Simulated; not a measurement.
Entries from a set of simulations; values are calculated unless marked as measured.

**Phonon-limited resistivity of LaB6 (Pm-3m)**

The structure is cubic, space group Pm-3m (No. 221). The conventional cell has a = 4.155 Å, b = 4.155 Å, c = 4.155 Å, α = 90.00°, β = 90.00°, γ = 90.00°. La has 24 B at 3.05 Å nearest. B has 6 B at 1.66 to 2.49 Å and 4 La at 3.05 Å nearest. Farther neighbours are not listed.

```yaml
method: DFT PBE, scalar-relativistic, plane waves, PAW; PAW set soft_1
program: unnamed code
settings_of_one_run: cutoff 420 eV, 6×6×6 k-mesh, Methfessel-Paxton occupations, smearing width 0.2 eV, 12×12×12 scattering mesh, 2×2×2 q-mesh, PAW set soft 1
cost: 7 runs, 24 min in all on 8 threads of Arm Neoverse N1, shared host (the runs of this entry)
notes: The program’s warnings: eigensolver not converged. The resistivity is not converged: the component that moves most changes by 65 % between the two finest meshes at 300 K. The imaginary mode of the coarsest meshes is gone at the same wavevector on the finer ones. In the run quoted no mode is imaginary at the wavevectors of the 2×2×2 mesh; another run of the session found or stopped at an imaginary mode. Only scattering by harmonic phonons counts; impurities, grain boundaries and thermal expansion are left out.
run: PBE, q 2×2×2, k 6×6×6, scattering 12×12×12 (scattering mesh 12×12×12)
coupling_constant_lambda: 0.208
log_mean_phonon_energy_omega_log: 27.2 meV
states_at_the_fermi_level: 0.410 states/eV/spin/cell
resistivity_at_300_k: 9.80 μΩ cm
drude_plasma_energy: 4.72 eV
resistivity_times_mean_free_path: 20.3 × 10⁻¹⁶ Ω m²
hall_coefficient_at_300_k: -35 × 10⁻¹¹ m³/C
change_between_its_two_finest_scattering_meshes: λ 18 %, resistivity at 300 K 65 %
time_of_that_run: 11 min
```

On the last rung that gave a resistivity at the base settings (q 2×2×2, k 6×6×6, scattering 12×12×12), LaB6 (Pm-3m) has λ = 0.21 and a phonon-limited resistivity of 9.80 μΩ cm at 300 K. The Sommerfeld coefficient follows from γ = (π²/3) k_B² N(E_F)(1 + λ) with both spins counted, 2.33 with the factor and 1.93 without (mJ/(mol K²), run with scattering mesh 12×12×12).

[Logs are printed without paths, hosts, clocks, repeated set-up lines and the standing remarks that a program may print on its own settings, such as how far it seeks lower states.]

[Hosts, paths, dates, database ids (printed as entryN), source tags and the programs' standing remarks are cut or masked in the printed files.]
